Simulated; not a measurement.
## Collinear magnetic orders of EuAl2Ga2

A self-consistent run ends on one state, which hangs on the start. Several orders of EuAl2Ga2 are therefore started and their energies compared.

Method: PBEsol with U = 6 eV on Eu f; plane-wave spin-polarised DFT, collinear, default PAW files, self-consistent single point.

## Step 1: Set-up

It takes space group I4/mmm (No. 139, tetragonal). Conventional cell: a = 4.272 Å, b = 4.272 Å, c = 10.961 Å, α = 90.00°, β = 90.00°, γ = 90.00°. Nearest to Eu lie 8 Ga at 3.27 Å and 8 Al at 3.47 Å. Al has 4 Ga at 2.60 Å and 4 Al at 3.02 Å and 4 Eu at 3.47 Å nearest. Ga has 1 Ga at 2.50 Å and 4 Al at 2.60 Å and 4 Eu at 3.27 Å nearest. Farther neighbours are not listed.

## Step 2: Start 1: ferro +

The first start has every moment pointing the same way.

Contents of input.yaml:

```yaml
crystal:
  lattice:
    - [-2.1361520742, 2.1361520742, 5.4806055178]
    - [2.1361520742, -2.1361520742, 5.4806055178]
    - [2.1361520742, 2.1361520742, -5.4806055178]
  atoms:
    - { symbol: Eu, position: [0.0, 0.0, 0.0], spin: 7.0 }
    - { symbol: Al, position: [0.75, 0.25, 0.5] }
    - { symbol: Al, position: [0.25, 0.75, 0.5] }
    - { symbol: Ga, position: [0.61412168, 0.61412168, 0.0] }
    - { symbol: Ga, position: [0.38587832, 0.38587832, 0.0] }
magnetization:
  spin_polarized: true
kpoints:
  mp_grid: { grid: [14, 14, 14] }
hamiltonian:
  xc: pbesol
  hubbard:
    sites: [{ species: Eu, l: f, u_eff: 6.0 }]
    projectors: ortho-atomic
scf:
  occupations: { method: fermi_dirac, width: 0.1 }
  lower_state_search: "off"
checkpoint:
  write: ground.run
  compress: false
  write_wavefunctions: false
  write_every: 100000
```

Run with:

```sh
$ dft run input.yaml --threads 4 --pin off --max-ram 8192MiB --backend cpu --events-out ev --progress --plain --runs-dir out
```

Numbers of over 12 decimals in the logs are rounded to 6 here.

Output:

```text
basis.fft_grid_basis auto: the FFT boxes are laid along the combinations [[1, 0, 1], [0, 1, 1], [0, 0, 1]] of the cell's own vectors, 4.272, 4.272 and 6.258 Å long. The dense box has 30×30×45 points. Along the cell's own vectors, as sized, it would have 45×45×45, 2.25 times as many. Of the 16 symmetry operations that the crystal satisfies within crystal.symmetry.tolerance (time reversal apart; of a slab, those that k [...]
Engine: dft, x86_64-unknown-linux-gnu
Pseudopotentials: kind: paw
Pseudopotential: Eu, paw, valence charge 17, recommended cutoff 420 eV (normal), Eu.paw
Pseudopotential: Al, paw, valence charge 3, recommended cutoff 420 eV (normal), Al.paw
Pseudopotential: Ga, paw, valence charge 13, recommended cutoff 420 eV (normal), Ga.paw
Functional definition: PBEsol
  exchange = pbesol_x
  correlation = pbesol_c
Crystal: 5 atoms, lattice volume = 100.035 Å³
Basis set: ecut = 420 eV, 1971 PW (Γ), FFT grids on a1+a3, a2+a3, a3
Bands: 34, of which v1, the nominal top of the filled ones, is band 25 counted from 1 (24 counted from 0)
Symmetry: 16 space group operations
Space group: I4/mmm (ITA 139), of the structure as read, at distance tolerance 4.6e-5 Å
Magnetic group: BNS 139.531 (UNI 1191), of the structure as read, at distance tolerance 4.6e-5 Å
k-points: 244 of 2744
Non-local potential: Eu, projectors of the file, l = 0: 3, l = 1: 2, l = 2: 2, l = 3: 3
Non-local potential: Al, projectors of the file, l = 0: 2, l = 1: 2, l = 2: 1
Non-local potential: Ga, projectors of the file, l = 0: 2, l = 1: 2, l = 2: 3, l = 3: 1
PAW form: soft (Blöchl's): semilocal exchange-correlation on the pseudo side does not see the compensation charge
PAW frozen core: Eu, regenerated for the run's functional, and the local potential with it (the file was generated under x = pbe(κ = 0.804, μ = 0.219515), c = pbe(β = 0.066725))
PAW frozen core: Al, regenerated for the run's functional, and the local potential with it (the file was generated under x = pbe(κ = 0.804, μ = 0.219515), c = pbe(β = 0.066725))
PAW frozen core: Ga, regenerated for the run's functional, and the local potential with it (the file was generated under x = pbe(κ = 0.804, μ = 0.219515), c = pbe(β = 0.066725))
PAW one-centre angular grid: Eu, 590 points (default); XC on 64 Gauss nodes
PAW one-centre angular grid: Al, 110 points (default); XC on 64 Gauss nodes
PAW one-centre angular grid: Ga, 590 points (default); XC on 64 Gauss nodes
Initial density: superposition of atomic densities (chi_scale 0.1, normalization cell)
Starting moments: Σ|m| = 7 μB on 1 of 5 sites
Initial wavefunctions: pseudopotential atomic-orbital guess
Functional: x = pbesol(κ = 0.804, μ = 0.123457), c = pbesol(β = 0.046)
SCF iter   1: F=—  HF=-17200.150586 eV  |F-HF|=—  |Δ(HF+E_count)|=         —  Δρ=2.04e-1 (↑2.04e-1 ↓1.55e-1)  dr2=3.13e0  dr2_m=2.94e1  M=7.399 μB ∫|m|=7.576 μB  β_m=1.00  ethr=3.10e-3  ⟨swp⟩=6.4  Hψ=75020  notcnv=0
preconditioner: auto → Kerker (q_TF=auto, 2.422 Å⁻¹)  [metal: Δε(μ)=0.002 eV  Ē_g=13.449 eV  σ=0.100 eV  W_gap=0.00  n_scr=32 (ndim 8)  ℏωp=25.5 eV  f_vac=0.000  D(μ)=1.73/eV (n_scr^D=10)]
spin=Collinear: Kerker preconditioning applied to the charge; magnetization (m = ρ↑ − ρ↓) channel mixes plain (no charge-response kernel on spin).
SCF iter   2: F=—  HF=-17193.087173 eV  |F-HF|=—  |Δ(HF+E_count)|=    7.06e0  Δρ=3.57e-2 (↑3.57e-2 ↓1.76e-2)  dr2=8.56e-1  dr2_m=5.14e-1  M=7.175 μB ∫|m|=7.379 μB  β_m=1.00  ethr=3.10e-3  ⟨swp⟩=3.1  Hψ=43819  notcnv=0  defer=1197
SCF iter   3: F=—  HF=-17195.890672 eV  |F-HF|=—  |Δ(HF+E_count)|=    2.80e0  Δρ=8.57e-3 (↑8.57e-3 ↓6.47e-3)  dr2=1.91e-1  dr2_m=6.34e-3  M=7.101 μB ∫|m|=7.282 μB  β_m=1.00  ethr=1.75e-3  ⟨swp⟩=3.5  Hψ=36529  notcnv=0  defer=1171
SCF iter   4: F=—  HF=-17198.628014 eV  |F-HF|=—  |Δ(HF+E_count)|=    2.74e0  Δρ=6.53e-3 (↑6.53e-3 ↓2.56e-3)  dr2=2.16e-2  dr2_m=1.42e-2  M=7.073 μB ∫|m|=7.240 μB  β_m=0.30  ethr=3.90e-4  ⟨swp⟩=3.1  Hψ=33455  notcnv=0  defer=1130
SCF iter   5: F=—  HF=-17200.469748 eV  |F-HF|=—  |Δ(HF+E_count)|=    1.84e0  Δρ=4.33e-3 (↑1.21e-3 ↓4.33e-3)  dr2=1.14e-2  dr2_m=5.96e-3  M=7.082 μB ∫|m|=7.244 μB  β_m=1.00  ethr=4.40e-5  ⟨swp⟩=2.6  Hψ=38468  notcnv=0  defer=1049
SCF iter   6: F=—  HF=-17201.206308 eV  |F-HF|=—  |Δ(HF+E_count)|=   7.37e-1  Δρ=1.90e-3 (↑9.95e-4 ↓1.90e-3)  dr2=3.40e-3  dr2_m=9.13e-4  M=7.076 μB ∫|m|=7.233 μB  β_m=1.00  ethr=2.32e-5  ⟨swp⟩=2.4  Hψ=30149  notcnv=0  defer=1044
SCF iter   7: F=—  HF=-17201.552086 eV  |F-HF|=—  |Δ(HF+E_count)|=   3.46e-1  Δρ=1.97e-3 (↑1.97e-3 ↓7.29e-4)  dr2=1.75e-3  dr2_m=1.64e-3  M=7.069 μB ∫|m|=7.226 μB  β_m=0.30  ethr=6.94e-6  ⟨swp⟩=2.3  Hψ=31298  notcnv=0  defer=1023
SCF iter   8: F=—  HF=-17201.675821 eV  |F-HF|=—  |Δ(HF+E_count)|=   1.24e-1  Δρ=9.89e-4 (↑5.56e-4 ↓9.89e-4)  dr2=3.23e-4  dr2_m=4.73e-4  M=7.074 μB ∫|m|=7.230 μB  β_m=1.00  ethr=3.58e-6  ⟨swp⟩=2.1  Hψ=29997  notcnv=0  defer=998
SCF iter   9: F=—  HF=-17201.739878 eV  |F-HF|=—  |Δ(HF+E_count)|=   6.41e-2  Δρ=7.56e-4 (↑7.56e-4 ↓2.98e-4)  dr2=2.03e-4  dr2_m=2.48e-4  M=7.073 μB ∫|m|=7.229 μB  β_m=0.30  ethr=6.59e-7  ⟨swp⟩=2.8  Hψ=31015  notcnv=0  defer=992
SCF iter  10: F=—  HF=-17201.768246 eV  |F-HF|=—  |Δ(HF+E_count)|=   2.84e-2  Δρ=5.93e-4 (↑5.93e-4 ↓3.30e-4)  dr2=5.98e-5  dr2_m=1.91e-4  M=7.073 μB ∫|m|=7.230 μB  β_m=0.30  ethr=4.14e-7  ⟨swp⟩=2.1  Hψ=27883  notcnv=0  defer=977
SCF iter  11: F=—  HF=-17201.782528 eV  |F-HF|=—  |Δ(HF+E_count)|=   1.43e-2  Δρ=3.68e-4 (↑3.68e-4 ↓3.46e-4)  dr2=4.61e-7  dr2_m=1.17e-4  M=7.074 μB ∫|m|=7.230 μB  β_m=0.30  ethr=1.22e-7  ⟨swp⟩=2.5  Hψ=29279  notcnv=0  defer=975
Mixer restart at iter 11: flushing history
spin-set hold released at iteration 11 (settled: charge residual and site-moment steps within their bounds): the magnetisation degrees of freedom join the quasi-Newton model from the next iteration; the mixer history was flushed
SCF iter  12: F=—  HF=-17201.789635 eV  |F-HF|=—  |Δ(HF+E_count)|=   7.11e-3  Δρ=3.35e-4 (↑2.76e-4 ↓3.35e-4)  dr2=6.55e-6  dr2_m=8.48e-5  M=7.074 μB ∫|m|=7.230 μB  β_m=0.65  ethr=2.04e-10  ⟨swp⟩=14.3  Hψ=104974  notcnv=0
SCF iter  13: F=—  HF=-17201.796912 eV  |F-HF|=—  |Δ(HF+E_count)|=   7.28e-3  Δρ=4.16e-4 (↑4.16e-4 ↓1.04e-4)  dr2=7.97e-5  dr2_m=6.15e-5  M=7.073 μB ∫|m|=7.229 μB  β_m=0.56  ethr=9.41e-10  ⟨swp⟩=4.0  Hψ=52480  notcnv=0  defer=1
SCF iter  14: F=—  HF=-17201.796874 eV  |F-HF|=—  |Δ(HF+E_count)|=   3.73e-5  Δρ=9.85e-5 (↑9.85e-5 ↓9.05e-5)  dr2=6.71e-8  dr2_m=8.18e-6  M=7.074 μB ∫|m|=7.230 μB  β_m=0.76  ethr=2.04e-10  ⟨swp⟩=2.1  Hψ=67462  notcnv=0
SCF iter  15: F=—  HF=-17201.796882 eV  |F-HF|=—  |Δ(HF+E_count)|=   7.31e-6  Δρ=4.98e-5 (↑4.98e-5 ↓1.74e-5)  dr2=9.03e-7  dr2_m=1.02e-6  M=7.074 μB ∫|m|=7.230 μB  β_m=0.88  ethr=1.37e-10  ⟨swp⟩=3.7  Hψ=47747  notcnv=0
SCF iter  16: F=-17201.796882 eV  HF=-17201.796882 eV  |F-HF|=1.64e-9  |Δ(HF+E_count)|=   4.18e-8  Δρ=1.27e-6 (↑1.27e-6 ↓9.68e-7)  dr2=2.67e-9  dr2_m=7.53e-10  M=7.074 μB ∫|m|=7.230 μB  ethr=1.37e-10  ⟨swp⟩=1.7  Hψ=47359  notcnv=0
SCF 1 converged in 16 iterations: F = -17201.796882 eV  dr2 = 2.67e-9
  greatest PAW one-centre occupation: 1.000 electrons in one spin orbital (limit 2), on the Eu atom at site 0 (counted from 0), in its partial waves of l = 0
SCF converged after 16 iterations
Magnetization: 7.0740 μB (28.0370 up, 20.9630 down)
Absolute magnetization: 7.2301 μB (∫|ρ↑−ρ↓|, with the PAW one-centre terms)
Spin contamination: 0.0679 ħ² per cell (⟨S²⟩ above its minimum at these occupations)
Per-site moments (μB) at R_I (Å): [(6.925223, 1.348760), (-0.012492, 1.074199), (-0.012492, 1.074199), (-0.00913064, 1.032002), (-0.00913064, 1.032002)]
Free energy (F): -17201.796882 eV
Harris-Foulkes:  -17201.796882 eV  (|F-HF|=1.64e-9)
Internal energy: -17201.744437 eV  (E = F + TS)
E sigma→0 (E₀):  -17201.770659 eV
Entropy (-TS):   -0.052445 eV (-10.489 meV/atom)
Fermi energy:    10.176113 eV
--- Per-component energies (eV) ---
  E_band       = -60.423441
  E_kinetic    = 630.471402
  E_local      = -6238.964853  (includes V_loc(G=0)·N_el)
  E_nonlocal   = 1348.404097
  E_hartree    = 2823.029356
  E_xc         = -393.608739
  E_vxc        = -379.268281  (∫ρ·V_xc dr)
  E_hubbard    = 0.238118  (on-site DFT+U / exact-exchange correction)
  E_vhub       = -20.336858  (the Hubbard potential's part of the band-sum identity)
  E_paw        = -11092.493362  (= ΣΔE_a)
  E_vpaw       = -1046.789012  (= ΣTr[D̂ρ^β])
  E_aug_tail   = -0.000229  (compensation charges beyond the density's cutoff)
  E_ewald      = -4281.171291
  E_core_change = 2.351065  (= ΣΔE_core)
  E_smearing   = -0.052445  (= −TS)
  E_closure    = 0.000000  (closes the sum)
  Σ components = -17201.796882   (vs F -17201.796882, Δ=0.00e0)
Occupation matrices written to <dir>
```

Wall time 38 s (4 threads of Intel Xeon Platinum 8223CL at 3.00GHz (Skylake/Cascade Lake), shared host); peak memory 1.6 GiB.

In the SCF lines HF is the Harris–Foulkes energy and dr2 the Hartree energy of the density residual, in eV; the loop may stop once dr2 is under the threshold and the program's other checks hold. Hψ counts applications of the Hamiltonian.

Site moment by atom:

| atom | site moment (μB) |
| --- | --- |
| Eu1 | 6.93 |
| Al2 | -0.01 |
| Al3 | -0.01 |
| Ga4 | -0.01 |
| Ga5 | -0.01 |

The run ends ferromagnetic, with moments up to 6.93 μB.

## Step 3: Start 2: antiferro q=(0,0,1/2) +−

Wavevectors q are in fractions of the reciprocal vectors of the first cell as typed.

Opposed moments come next; the k mesh has the same density, so that energies compare.

The cell is doubled to 10 atoms to hold this order.

input.yaml, the sections that differ from step 2:

```yaml
crystal:
  lattice:
    - [-2.1361520742, 2.1361520742, 5.4806055178]
    - [2.1361520742, -2.1361520742, 5.4806055178]
    - [4.2723041484, 4.2723041484, -10.9612110356]
  atoms:
    - { symbol: Eu, position: [0.0, 0.0, 0.0], spin: 7.0 }
    - { symbol: Eu, position: [0.0, 0.0, 0.5], spin: -7.0 }
    - { symbol: Al, position: [0.75, 0.25, 0.25] }
    - { symbol: Al, position: [0.75, 0.25, 0.75] }
    - { symbol: Al, position: [0.25, 0.75, 0.25] }
    - { symbol: Al, position: [0.25, 0.75, 0.75] }
    - { symbol: Ga, position: [0.61412168, 0.61412168, 0.0] }
    - { symbol: Ga, position: [0.61412168, 0.61412168, 0.5] }
    - { symbol: Ga, position: [0.38587832, 0.38587832, 0.0] }
    - { symbol: Ga, position: [0.38587832, 0.38587832, 0.5] }
kpoints:
  mp_grid: { grid: [14, 14, 7] }
output:
  write_density: true
  write_potential: true
  elf: true
  volumetric_format: npy
# magnetization, hamiltonian, scf, checkpoint: as in step 2
```

Output:

```text
[...]
Crystal: 10 atoms, lattice volume = 200.070 Å³
Basis set: ecut = 420 eV, 3937 PW (Γ)
Bands: 68, of which v1, the nominal top of the filled ones, is band 49 counted from 1 (48 counted from 0)
Symmetry: 8 space group operations
[...]
k-points: 228 of 1372
[...]
Starting moments: Σ|m| = 14 μB on 2 of 10 sites
Starting magnetic order: antiferromagnet; a translation exchanges its spin sublattices: spin-degenerate at every k-point
[...]
SCF iter   1: F=—  HF=-34400.372661 eV  |F-HF|=—  |Δ(HF+E_count)|=         —  Δρ=1.82e-1 (↑1.82e-1 ↓1.82e-1)  dr2=6.27e0  dr2_m=5.89e1  M=0.000 μB ∫|m|=15.016 μB  β_m=1.00  ethr=3.10e-3  ⟨swp⟩=6.1  Hψ=70970  notcnv=0  defer=55
[...]
SCF iter  10: F=—  HF=-34403.530081 eV  |F-HF|=—  |Δ(HF+E_count)|=   5.70e-2  Δρ=5.01e-4 (↑5.01e-4 ↓5.01e-4)  dr2=1.60e-4  dr2_m=4.11e-4  M=0.000 μB ∫|m|=14.353 μB  β_m=0.30  ethr=1.61e-7  ⟨swp⟩=3.0  Hψ=26363  notcnv=0  defer=1309
[...]
spin-set hold released at iteration 10 (site moments contracting): the magnetisation degrees of freedom join the quasi-Newton model from the next iteration; the mixer history was flushed
SCF iter  11: F=—  HF=-34403.558464 eV  |F-HF|=—  |Δ(HF+E_count)|=   2.84e-2  Δρ=3.39e-4 (↑3.39e-4 ↓3.39e-4)  dr2=1.70e-5  dr2_m=2.06e-4  M=0.000 μB ∫|m|=14.354 μB  β_m=0.65  ethr=1.61e-7  ⟨swp⟩=2.0  Hψ=25425  notcnv=0  defer=1309
[...]
SCF iter  15: F=-34403.587428 eV  HF=-34403.587428 eV  |F-HF|=1.16e-8  |Δ(HF+E_count)|=   6.44e-7  Δρ=1.40e-6 (↑1.40e-6 ↓1.40e-6)  dr2=1.78e-8  dr2_m=1.30e-9  M=0.000 μB ∫|m|=14.353 μB  ethr=1.02e-10  ⟨swp⟩=17.5  Hψ=102533  notcnv=0
SCF 1 converged in 15 iterations: F = -34403.587428 eV  dr2 = 1.78e-8
[...]
SCF converged after 15 iterations
Magnetization: 0.0000 μB (49.0000 up, 49.0000 down)
Absolute magnetization: 14.3565 μB (∫|ρ↑−ρ↓|, with the PAW one-centre terms)
[...]
Per-site moments (μB) at R_I (Å): [(6.921571, 1.348760), (-6.921571, 1.348760), (-4.623623723895491e-17, 1.074199), (-2.2097609617822352e-16, 1.074199), (1.5328710268515266e-17, 1.074199), (-3.741527121421623e-16, 1.074199), (-2.6859191799361903e-5, 1.032002), (2.6859191799388527e-5, 1.032002), (-2.6859191798775008e-5, 1.032002), (2.6859191798566617e-5, 1.032002)]
Free energy (F): -34403.587428 eV
[...]
Internal energy: -34403.482338 eV  (E = F + TS)
E sigma→0 (E₀):  -34403.534883 eV
Entropy (-TS):   -0.105090 eV (-10.509 meV/atom)
Fermi energy:    10.175676 eV
[...]
--- Band table (eV; the first three rows and the last of 456) ---
  k-point 0 ↑: bands = [... 45 lower, 8.1788, 8.2217, 9.6431, 9.9569, 10.5658, 10.6544, 10.6638, 10.8338, ... 15 higher]
  k-point 1 ↑: bands = [... 45 lower, 8.1782, 8.2270, 9.5133, 10.0754, 10.2168, 10.8320, 11.0628, 11.2383, ... 15 higher]
  k-point 2 ↑: bands = [... 45 lower, 8.1851, 8.2356, 8.9634, 9.1310, 10.9603, 11.3830, 11.5044, 11.7087, ... 15 higher]
  k-point 227 ↓: bands = [... 45 lower, 8.6670, 9.1891, 9.2761, 9.2843, 10.3834, 10.7802, 11.0719, 11.4282, ... 15 higher]
Occupation matrices written to <dir>
```

Wall time 81 s (4 threads); peak memory 4.5 GiB; 5.3 min of CPU time.

Site moment by atom:

| atom | site moment (μB) |
| --- | --- |
| Eu1 | 6.92 |
| Eu2 | -6.92 |
| Al3 | 0.00 |
| Al4 | 0.00 |
| Al5 | 0.00 |
| Al6 | 0.00 |
| Ga7 | 0.00 |
| Ga8 | 0.00 |
| Ga9 | 0.00 |
| Ga10 | 0.00 |

The run ends antiferromagnetic, with moments up to 6.92 μB, 0.634 meV an atom above the first run in free energy.

[end of part 1 of 2]

[Logs and program files are shortened in this print: banners, set-up blocks, solver, clock and traceback lines can be left out without a mark of their own.]

[Logs are printed without paths, hosts, clocks, repeated set-up lines and the standing remarks that a program may print on its own settings, such as how far it seeks lower states.]

[Hosts, paths, dates, database ids (printed as entryN), source tags and the programs' standing remarks are cut or masked in the printed files.]

[Where a cell is said to come from a database of computed structures, the database is the Materials Project.]
